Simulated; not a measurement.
Related calculations, starting from BaThO3 (Pm-3m).

The database entry behind the starting cell is an old determination (1934), so it need not match the best structure at ambient conditions.

The structure is cubic, space group Pm-3m (No. 221). The conventional cell has a = 4.480 Å, b = 4.480 Å, c = 4.480 Å, α = 90.00°, β = 90.00°, γ = 90.00°. Ba has 12 O at 3.17 Å nearest. Nearest to Th lie 6 O at 2.24 Å. Nearest to O lie 2 Th at 2.24 Å and 4 Ba at 3.17 Å. Farther neighbours and most contacts between anions are not listed.

```xyz
5
Lattice="4.4800 0.0000 0.0000 0.0000 4.4800 0.0000 0.0000 0.0000 4.4800" Properties=species:S:1:pos:R:3 pbc="T T T"
Ba    0.0000    0.0000    0.0000
Th    2.2400    2.2400    2.2400
O     2.2400    2.2400    0.0000
O     0.0000    2.2400    2.2400
O     2.2400    0.0000    2.2400
```

The cell and positions come from the Crystallography Open Database and are kept as given unless a step says otherwise. Spin-orbit coupling is left out unless a run names it.

G0W0 on LDA, 6×6×6 mesh, hard PAW files, bands and screening cutoff raised together. Program: an electronic-structure code.

```
               run  1000 / bands  G0W0 gap (eV)
2167 bands, 480 eV        0.4615          4.629
 641 bands, 210 eV          1.56          4.354
 322 bands, 130 eV         3.106          4.123
```

**Question.** Fit the values against 1000 / bands by a straight line and predict the withheld run, 1243 bands, 330 eV (1000 / bands = 0.8045). How good is the prediction?

Least squares: the means are x = 1.709 and y = 4.368 eV; Σ(x − x̄)(y − ȳ) = -0.6659 and Σ(x − x̄)² = 3.529, so the slope is -0.1887.

G0W0: 4.691 −0.1887 x eV, with an r.m.s. residual of 0.030 eV. It predicts 4.539 eV; the run gave 4.532 eV, a miss of −0.007 eV, 1 % of the range of the series. The miss is well under the scatter of the fit, which is partly luck.

With all rows in place the slope between neighbours lies between -0.2834 and -0.1496, so the series is no line and its intercept is not to be trusted; the two rows nearest to it give 4.760 eV.

Limits: not at the basis limit; f levels unsure; no spin-orbit coupling.

Wall times in the study that this comes from, which may hold more runs than are used here (G0W0, LDA, BaThO3, 5 atoms, k-mesh 6×6×6, cutoff 930 eV, contour deformation), all on 1 × NVIDIA GB200 (shared by up to 2 runs) with 16 threads of Arm Neoverse V2, shared host:

| empty bands | screening cutoff | wall time |
| --- | --- | --- |
| 302 | 130 eV | 12 s |
| 621 | 210 eV | 26 s |
| 1223 | 330 eV | 83 s |
| 2147 | 480 eV | 5.3 min |

[Paths, hosts, dates, memory and timing lines, banners, echoed tables and standing remarks are left out of the program output.]

[Logs are printed without paths, hosts, clocks, repeated set-up lines and the standing remarks that a program may print on its own settings, such as how far it seeks lower states.]

[Runs of the session that timed out or met a known fault of the program may be left out.]

[Cells called generated may have been cut or substituted from an entry of the Crystallography Open Database or the Materials Project.]

[Hosts, paths, dates, database ids (printed as entryN), source tags and the programs' standing remarks are cut or masked in the printed files.]
